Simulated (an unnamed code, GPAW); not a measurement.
# Polarisability and absorbance of two-dimensional Te2Mo (model structure), part 2 of 2

Wanted: the polarisability per area and the absorbance of a Te2Mo (model structure) sheet. The cell was made here by substitution or stacking, whether or not such a phase is known. The cell is first relaxed with the unnamed code.

GPAW 26.7.0; DFT, LDA, plane-wave PAW (GPAW data sets), scalar-relativistic, RPA, optical limit.

So far: Starting point; Relaxation.

## (3) Ground state

The self-consistent density comes first; it also tells whether there is a gap, which decides the occupations and the need for a Drude term.

This step: DFT, LDA, plane-wave PAW (GPAW data sets), scalar-relativistic, ground state (GPAW 26.7.0).

The cell differs from the one that the last finished run ended in (c 30.959 → 19.308 Å).

File gs.py:

```python
from ase import Atoms
from ase.dft.bandgap import bandgap
from gpaw import GPAW, PW, FermiDirac

atoms = Atoms(['Te', 'Te', 'Mo'],
              cell=[[3.466992351270, -0.000000002814, 0.000000000000],
                    [-1.733496173198, 3.002503452333, 0.000000000000],
                    [0.000000000000, 0.000000000000, 19.307631060000]],
              scaled_positions=[[0.333333333333, 0.666666666667, 0.592962583900],
                                [0.333333333333, 0.666666666667, 0.407037416100],
                                [0.000000000000, 0.000000000000, 0.500000000000]],
              pbc=[True, True, False])
atoms.calc = GPAW(mode=PW(400), xc='LDA', kpts={'size': (7, 7, 1), 'gamma': True},
                  occupations=FermiDirac(0.05), maxiter=150, txt='gs.txt')
print('energy (eV)', atoms.get_potential_energy())
print('Fermi level (eV)', atoms.calc.get_fermi_level())
print('valence electrons', atoms.calc.get_number_of_electrons())
print('gap (eV)', bandgap(atoms.calc, output=None)[0])
print('direct gap (eV)', bandgap(atoms.calc, direct=True, output=None)[0])
atoms.calc.write('gs.gpw')
```

On the command line:

```console
OMP_NUM_THREADS=1 python gs.py
```

Numbers of over 12 decimals in the logs are rounded to 6 here.

The log of the run:

```text
__  _  _
 | _ |_)|_||  |
 |__||  | ||/\| - 26.7.0

Versions:
  Python: 3.12.14
  ASE:    3.29.0
  Numpy:  2.5.5
  Scipy:  1.18.1
  Libxc:  7.0.0

Input parameters:
  mode=PW(ecut=400.0),
  kpts=MonkhorstPack(size=(7, 7, 1), gamma=True),
  maxiter=150,
  occupations=Occupations(name='fermi-dirac', width=0.05, fixmagmom=False),
  xc=XC(name='LDA')

Diagonalizing LCAO Hamiltonian
Converting LCAO to pw mode

         Te

       Mo
         Te

Atoms  # Å, Bohr magnetons
|   | symbol |        x |        y |         z |    initial magnetic moments |
| 0 |     Te | 0.000000 | 2.001669 | 11.448703 | ( 0.0000,  0.0000,  0.0000) |
| 1 |     Te | 0.000000 | 2.001669 |  7.858928 | ( 0.0000,  0.0000,  0.0000) |
| 2 |     Mo | 0.000000 | 0.000000 |  9.653816 | ( 0.0000,  0.0000,  0.0000) |

Unit cell  # Å
| periodic |         x |         y |         z |   lengths |     angles |
|      yes |  3.466992 | -0.000000 |  0.000000 |  3.466992 |  90.000000 |
|      yes | -1.733496 |  3.002503 |  0.000000 |  3.466992 |  90.000000 |
|       no |  0.000000 |  0.000000 | 19.307631 | 19.307631 | 120.000000 |

Number of symmetries: 12
Symmetry operations  # r_c * U_cc + t_c -> r_c
|    | kind |            matrix            |
|  0 |  σ   |  1, 1, 0,  0,-1, 0,  0, 0, 1 |
|  1 |  C2  |  1, 1, 0,  0,-1, 0,  0, 0,-1 |
|  2 |  E   |  1, 0, 0,  0, 1, 0,  0, 0, 1 |
|  3 |  σ   |  1, 0, 0,  0, 1, 0,  0, 0,-1 |
|  4 |  C3  |  0, 1, 0, -1,-1, 0,  0, 0, 1 |
|  5 |  S3  |  0, 1, 0, -1,-1, 0,  0, 0,-1 |
|  6 |  σ   |  0,-1, 0, -1, 0, 0,  0, 0, 1 |
|  7 |  C2  |  0,-1, 0, -1, 0, 0,  0, 0,-1 |
|  8 |  σ   | -1, 0, 0,  1, 1, 0,  0, 0, 1 |
|  9 |  C2  | -1, 0, 0,  1, 1, 0,  0, 0,-1 |
| 10 |  C3  | -1,-1, 0,  1, 0, 0,  0, 0, 1 |
| 11 |  S3  | -1,-1, 0,  1, 0, 0,  0, 0,-1 |

BZ-sampling:
  Number of BZ points: 49
  Number of IBZ points: 8

  Monkhorst-Pack size: [7, 7, 1]
  Monkhorst-Pack shift: [0, 0, 0]

K-points  # in reciprocal-cell coordinates
|   |                                coordinates |     weight |
| 0 | (  0.00000000,   0.00000000,   0.00000000) | 0.02040816 |
| 1 | (  0.14285714,   0.00000000,   0.00000000) | 0.12244898 |
| 2 | (  0.28571429,  -0.14285714,   0.00000000) | 0.12244898 |
| 3 | (  0.28571429,   0.00000000,   0.00000000) | 0.12244898 |
| 4 | (  0.42857143,  -0.14285714,   0.00000000) | 0.24489796 |
| 5 | (  0.42857143,   0.00000000,   0.00000000) | 0.12244898 |
| 6 | (  0.42857143,   0.28571429,   0.00000000) | 0.12244898 |
| 7 | (  0.42857143,   0.42857143,   0.00000000) | 0.12244898 |

Plane wave coefficients: 3687
Cutoff: 400.0 eV

Spin-components: 1 (collinear spins)
Bands:           20
Projectors:      16
Spin-degeneracy: 2
Datatype:        complex128

Parallelization:
  kpt:    1
  domain: 1
  band:   1

Density:
  Valence electrons: 26.0
  Components: 1
  Grid points: [16 16 90]
  Charge: 0.0  # |e|

Potential:
  Grid points: [16 16 90]

species:
  Te:
    name:    Tellurium
    id:
    Z:       52.0
    valence: 6
    core:    46
    charge:  0.0  # [|e|]
    compensation charges:
      type: gauss
      rc: 0.36  # [Å]
      lmax: 2
    cutoffs:
      filter: 2.09  # [Å]
      core: 3.17  # [Å]
    projectors
    | kind |    occ | energy [eV] | rcut [Å] |
    |   5s |  2.000 |     -15.337 |    1.180 |
    |   5p |  4.000 |      -6.113 |    1.196 |
    |    s |        |      11.875 |    1.180 |
    |    p |        |      21.098 |    1.196 |
    |    d |        |       0.000 |    1.238 |

    Using partial waves for Te as LCAO basis

  Mo:
    name:    Molybdenum
    id:
    Z:       42.0
    valence: 14
    core:    28
    charge:  0.0  # [|e|]
    compensation charges:
      type: gauss
      rc: 0.38  # [Å]
      lmax: 2
    cutoffs:
      filter: 2.16  # [Å]
      core: 1.42  # [Å]
    projectors
    | kind |    occ | energy [eV] | rcut [Å] |
    |   4s |  2.000 |     -64.384 |    1.238 |
    |   5s |  1.000 |      -4.319 |    1.238 |
    |   4p |  6.000 |     -38.595 |    1.296 |
    |   5p |  0.000 |      -1.161 |    1.296 |
    |   4d |  5.000 |      -3.933 |    1.296 |
    |    d |        |      23.278 |    1.296 |

    Using partial waves for Mo as LCAO basis

Reference energy: -479294.805324  # eV

eigensolver:
  PPCG
  Converge bands: occupied
  niter=2

density mixing:
  MSR1-Mixer
  Pratt-step length: 0.05
  Maximum mixing coefficient: 0.75
  Old densities: 10
  SVD Regularization: 0.005
  Good broyden scale: 1.0
  Trust region scale: 1.0
  Backstep threshold: 4.0
  History deletion threshold: 6.0
  Fourier metric: weight=20.0, sigma=0.015

occupation numbers:
  Fermi-Dirac:
    width: 0.0500  # eV

poisson solver:
  ecut: 3200.0  # eV

xc functional:
  name: None

convergence criteria:
- Maximum [total energy] change in last 3 cyles: 0.0005 eV / valence electron
- Maximum integral of absolute [dens]ity change: 0.0001 electrons / valence electron
- Maximum integral of absolute [eigenst]ate change: 4e-08 eV^2 / valence electron
maximum number of iterations: 150

SCF iterations
|iter     |      energy | eigst |  dens |
|iter:   1||  -21.782773 | +0.24 |       |
|iter:   2||  -21.623270 | -1.17 | -1.08 |
|iter:   3||  -21.165920 | -1.33 | -1.12 |
|iter:   4||  -21.042164 | -1.55 | -1.43 |
|iter:   5||  -21.018629 | -2.59 | -1.77 |
|iter:   6||  -21.017811 | -3.72 | -2.21 |
|iter:   7||  -21.017768c| -4.70 | -3.00 |
|iter:   8||  -21.017771c| -5.59 | -3.79 |
|iter:   9||  -21.017771c| -6.39 | -4.31c|
|iter:  10||  -21.017771c| -7.20 | -4.98c|
|iter:  11||  -21.017771c| -7.55c| -5.36c|

Converged in 11 steps
Energy contributions relative to reference atoms: (reference = -479294.805324)

Energy contributions:
  Kinetic:          12.942944
  Coulomb:         -15.704216
  Zero:             -0.121677
  External:          0.000000
  Xc:              -18.134822
  Entropy:          -0.000000
  Spinorbit:         0.000000
  ----------------------------
  Free energy:     -21.017771
  Extrapolated:    -21.017771

dipole moment: (-12.508663, -7.714335, -0.000554)  # |e|*Ang

Fermi level: 0.227
Eigenvalues  # (at kpt = [0.000, 0.000, 0.000])
| band index |      eig [eV] | occ [0-2] |
|          0 |       -60.843 |     2.000 |
|        ... |               |           |
|          5 |       -12.287 |     2.000 |
|          6 |        -5.513 |     2.000 |
|          7 |        -2.249 |     2.000 |
|          8 |        -2.019 |     2.000 |
|          9 |        -2.019 |     2.000 |
|         10 |        -1.193 |     2.000 |
|         11 |        -1.193 |     2.000 |
|         12 |        -0.960 |     2.000 |
|         13 |         2.982 |     0.000 |
|         14 |         2.982 |     0.000 |
|         15 |         3.289 |     0.000 |
|         16 |         3.289 |     0.000 |
|         17 |         3.973 |     0.000 |
|         18 |         4.366 |     0.000 |
|         19 |         5.088 |     0.000 |

Gap: 1.532 eV
Transition (v -> c):
  (s=0, k=6, n=12, [0.43, 0.29, 0.00]) -> (s=0, k=4, n=13, [0.43, -0.14, 0.00])
Direct/indirect transitions are different
Direct gap: 1.538 eV
Transition at: (s=0, k=6, n=12, [0.43, 0.29, 0.00])
vacuum-level: 4.774  # V

--- standard output ---
energy (eV) -21.017771
Fermi level (eV) 0.226515
valence electrons 26.0
gap (eV) 1.531781
direct gap (eV) 1.538217
```

Read-outs, printed or worked out from the files:

- energy: -21.02 eV
- Fermi energy: 0.2265 eV
- gap on the k-mesh: 1.532 eV
- direct gap on the mesh: 1.538 eV
- electrons: 26

There is a gap, 1.53 eV on this mesh (points off the mesh can give less), so no carriers' term is needed.

## (4) Bands for the response

The response needs many more empty bands than the density does.

This step: DFT, LDA, plane-wave PAW (GPAW data sets), scalar-relativistic, bands at fixed density (GPAW 26.7.0).

File nscf.py:

```python
from ase.dft.bandgap import bandgap
from gpaw import GPAW, FermiDirac

calc = GPAW('gs.gpw').fixed_density(kpts={'size': (24, 24, 1), 'gamma': True}, nbands=54, convergence={'bands': 48},
                                    occupations=FermiDirac(0.001), txt='nscf.txt')
print('gap (eV)', bandgap(calc, output=None)[0])
print('direct gap (eV)', bandgap(calc, direct=True, output=None)[0])
print('top band over the Fermi level (eV)', min(calc.get_eigenvalues(kpt=k)[47] for k in range(len(calc.get_ibz_k_points()))) - calc.get_fermi_level())
calc.write('full.gpw', mode='all')
```

On the command line:

```console
OMP_NUM_THREADS=1 python nscf.py
```

The log of the run:

```text
Diagonalizing LCAO Hamiltonian
Converting LCAO to pw mode
convergence criteria:
- Maximum integral of absolute [eigenst]ate change: 4e-08 eV^2 / valence electron
maximum number of iterations: 150

SCF iterations
|iter     |      energy | eigst |  dens |
|iter:   1||             | +3.38 |       |
|iter:   2||             | +2.08 |       |
|iter:   3||             | +1.17 |       |
|iter:   4||             | +0.19 |       |
|iter:   5||             | -0.65 |       |
|iter:   6||             | -1.49 |       |
|iter:   7||             | -2.18 |       |
|iter:   8||             | -2.91 |       |
|iter:   9||             | -3.55 |       |
|iter:  10||             | -4.23 |       |
|iter:  11||             | -4.85 |       |
|iter:  12||             | -5.50 |       |
|iter:  13||             | -6.09 |       |
|iter:  14||             | -6.70 |       |
|iter:  15||             | -7.20 |       |
|iter:  16||             | -7.64c|       |
SCF steps: 16
  __  _  _
 | _ |_)|_||  |
 |__||  | ||/\| - 26.7.0

Versions:
  Python: 3.12.14
  ASE:    3.29.0
  Numpy:  2.5.5
  Scipy:  1.18.1
  Libxc:  7.0.0

Input parameters:
  mode=PW(ecut=400.0),
  convergence={'bands': 48},
  gpts=array([16, 16, 90]),
  kpts=MonkhorstPack(size=(24, 24, 1), gamma=True),
  maxiter=150,
  nbands=54,
  occupations=Occupations(name='fermi-dirac', width=0.001, fixmagmom=False),
  parallel={},
  xc=XC(name='LDA')

--- standard output ---
gap (eV) 1.226817
direct gap (eV) 1.226817
top band over the Fermi level (eV) 16.199732
```

This step gave:

| Item | Value |
| --- | --- |
| gap on the k-mesh | 1.227 eV |
| direct gap on the mesh | 1.227 eV |

## (5) Dielectric function, RPA

Transitions between filled and empty bands, summed over the zone, give the optical response, so mesh, band count and broadening shape it.

The induced potential is part of this response.

This step: DFT, LDA, plane-wave PAW (GPAW data sets), scalar-relativistic, RPA, optical limit (GPAW 26.7.0).

File df.py:

```python
from gpaw.response.df import DielectricFunction

df = DielectricFunction('full.gpw', frequencies={'type': 'nonlinear', 'domega0': 0.03, 'omega2': 8},
                        ecut=80,
                        eta=0.15,
                        nbands=48,
                        truncation='2D',
                        txt='df.txt')
for direction in ['x', 'z']:
    df.get_polarizability(xc='RPA', direction=direction, filename=f'df_{direction}.csv')
```

On the command line:

```console
OMP_NUM_THREADS=1 python df.py
```

The log of the run:

```text
Using integrator: PointIntegrator
NonLinearFrequencyDescriptor(from 0.000 to 81.130 eV, 521 points)
Nonperiodic BCs:  [False False  True]
Using integrator: PointIntegrator
NonLinearFrequencyDescriptor(from 0.000 to 81.130 eV, 521 points)
Nonperiodic BCs:  [False False  True]

Calculating chi0 body with:
    Ground state adapter containing:
    Number of spins: 1
    Number of kpoints: 576
    Number of irreducible kpoints: 61
    Number of completely occupied states: 13
    Number of partially occupied states: 13

    Linear response parametrization:
    q_c: [0.0, 0.0, 0.0]
    Number of frequency points: 521
    Planewave cutoff: 80.0
    Number of bands: 48
    Number of planewaves: 347
    Broadening (eta): 0.15

Integrating chi0 body.

Symmetries of q_c:
    Direct symmetries (Uq -> q): 12
    Indirect symmetries (TUq -> q): 12
In total 24 allowed symmetries.

61 groups of equivalent kpoints. 89.409722% reduction.

Integral kind: spectral function

Calculating chi0 optical extensions with:
    Ground state adapter containing:
    Number of spins: 1
    Number of kpoints: 576
    Number of irreducible kpoints: 61
    Number of completely occupied states: 13
    Number of partially occupied states: 13

    Linear response parametrization:
    Number of frequency points: 521
    Planewave cutoff: 80.0
    Number of bands: 48
    Number of planewaves: 347
    Broadening (eta): 0.15
Integrating chi0 head and wings.

Symmetries of q_c:
    Direct symmetries (Uq -> q): 12
    Indirect symmetries (TUq -> q): 12
In total 24 allowed symmetries.

61 groups of equivalent kpoints. 89.409722% reduction.

Integral kind: spectral function wings
```

Numbers from this step:

| Item | Value |
| --- | --- |
| static polarisability along x | 9.064 Å |
| strongest absorbance peak | 3.442 eV |
| peak absorbance | 19.01 % |

Some rows of df_x.csv (energy; Re and Im without local fields; Re and Im with them):

```text
0.000000, 9.795231, 0.000000, 9.064086, 0.000000
0.460735, 10.156645, 0.259343, 9.374732, 0.221078
0.943989, 11.707589, 0.942996, 10.676058, 0.761845
1.451455, 13.823618, 5.231045, 12.824469, 3.921580
1.984998, 5.292865, 8.603256, 5.888776, 9.826484
2.546682, 8.202039, 7.911597, 7.484180, 7.557373
3.138794, 3.626757, 12.047613, 3.728426, 11.519273
3.763875, -1.252260, 9.575262, -1.358452, 8.782566
4.424758, -0.368724, 6.961685, -0.391896, 6.148938
5.124608, -3.326712, 7.234278, -2.345805, 7.044856
5.866977, -2.745148, 2.322219, -2.748796, 2.465958
6.655862, -1.156430, 2.137041, -1.241258, 2.155330
7.495775, -0.100954, 1.797768, -0.456123, 1.638763
8.391833, 0.029988, 3.431921, -0.038585, 2.838517
9.349861, -1.955304, 2.545257, -1.698747, 2.464708
10.376517, -1.879628, 1.575098, -1.745049, 1.500149
11.479449, -1.509506, 1.261516, -1.369679, 1.193700
12.667487, -1.373952, 0.981459, -1.181551, 0.907833
13.950874, -1.256922, 0.657743, -1.100717, 0.662886
```

The absorbance of the free sheet, E ∥ x has structure finer than the step of the table below, so its rows give means over 0.5 eV, whole bins alone (the curve runs from 0 to 15.0 eV). Peaks (eV: height): 1.88: 12.3, 3.43: 19.0, 5.08: 18.5, 8.64: 15.1.

Values under the direct gap are tails of Lorentzian lines. The absorbance of the free sheet, E ∥ x by photon energy; means over each step:

photon energy (eV), absorbance of the free sheet, E ∥ x (%) and a bar:
```
      0.5        0.1 
      1.0        0.7 #
      1.5        4.7 #######
      2.0       10.5 #################
      2.5       10.7 #################
      3.0       17.0 ###########################
      3.5       18.6 ##############################
      4.0       15.1 ########################
      4.5       15.4 #########################
      5.0       17.6 ############################
      5.5       13.4 ######################
      6.0        8.5 ##############
      6.5        8.1 #############
      7.0        8.0 #############
      7.5        7.5 ############
      8.0       10.7 #################
      8.5       13.9 ######################
      9.0       14.8 ########################
      9.5       12.7 ####################
     10.0       11.0 ##################
     10.5        8.7 ##############
     11.0        7.5 ############
     11.5        7.8 ############
     12.0        6.6 ###########
     12.5        6.9 ###########
     13.0        6.4 ##########
     13.5        6.0 ##########
     14.0        5.4 #########
     14.5        4.6 #######
```

Values under the direct gap are tails of Lorentzian lines. Im polarisability per area against photon energy; read off at these points:

```
photon energy (eV)  E ∥ x (Å)  E ∥ z (Å)
              0.00          0          0
              0.50      0.246     3.4e-4
              1.00      0.908     7.2e-4
              1.50       4.40    0.00123
              1.84       11.8    0.00201
              2.00       9.52    0.00264
              2.50       7.30    0.00580
              3.00       10.8     0.0120
              3.14       11.5     0.0112
              3.50       10.6     0.0122
              4.00       6.81     0.0164
              4.50       6.24     0.0170
              5.00       6.99     0.0212
              5.08       7.13     0.0237
              5.50       4.48     0.0642
              6.00       2.42     0.0611
              6.50       2.06     0.0752
              7.00       2.00     0.0761
              7.50       1.64     0.0690
              8.00       2.43     0.0932
              8.50       3.11     0.0954
              8.64       3.26     0.0949
              9.00       3.10      0.101
              9.50       2.35      0.106
             10.00       1.98      0.146
             10.50       1.45      0.150
             11.00       1.16      0.128
             11.50       1.18      0.138
             12.00      0.913      0.193
             12.50      0.963      0.195
             13.00      0.830      0.174
             13.50      0.756      0.243
             14.00      0.641      0.272
             14.50      0.521      0.279
```

The Re polarisability per area by photon energy:

```csv
photon energy (eV),E ∥ x (Å),E ∥ z (Å)
0.0,9.06,0.463
0.5,9.43,0.464
1.0,10.9,0.465
1.5,13.1,0.469
2.0,5.78,0.473
2.5,7.38,0.480
3.0,5.40,0.482
3.5,0.605,0.488
4.0,-1.25,0.498
4.5,-0.181,0.502
5.0,-1.29,0.525
5.5,-3.81,0.534
6.0,-2.23,0.520
6.5,-1.42,0.527
7.0,-1.28,0.521
7.5,-0.448,0.535
8.0,-0.0950,0.550
8.5,-0.189,0.538
9.0,-1.22,0.545
9.5,-1.53,0.575
10.0,-1.87,0.597
10.5,-1.70,0.550
11.0,-1.41,0.571
11.5,-1.37,0.623
12.0,-1.25,0.631
12.5,-1.17,0.613
13.0,-1.18,0.655
13.5,-1.13,0.689
14.0,-1.10,0.660
14.5,-0.996,0.675
```

## (6) Outcome

* static polarisability along x: 9.06 Å
* strongest absorbance peak: 3.44 eV
* peak absorbance: 19.0 %

What this shows: At this level (LDA, RPA) the Te2Mo sheet has a static in-plane polarisability of 9.06 Å and absorbs 8.7 % of green light at normal incidence. In the base run the highest peak of the absorbance is 19.0 % of normally incident light, at 3.44 eV (E ∥ x, up to 15 eV). On the mesh the gap is 1.23 eV and the least direct gap 1.23 eV. Excitons and phonon-assisted transitions are missing; LDA gaps are as a rule too small, which pulls the onset down and the polarisability up. Spin-orbit coupling is left out although heavy atoms are present. The sum runs over mesh points, so small or evenly spaced maxima can still be ripples of the mesh. GPAW gives the polarisability directly, with the Coulomb interaction cut off across the sheet. In this version of GPAW the matrix elements of the optical limit are incomplete, which can lower ε − 1 by up to a tenth where first-row anions or d states rule, and shift it by more in d metals. Besides steps told in other documents, this task had 1 step that the program refused or didn't finish; those not told in a step above aren't shown.

[Machine, clock and banner lines and Python warnings are left out of the logs.]

[Logs are printed without paths, hosts, clocks, repeated set-up lines and the standing remarks that a program may print on its own settings, such as how far it seeks lower states.]

[Hosts, paths, dates, database ids (printed as entryN), source tags and the programs' standing remarks are cut or masked in the printed files.]
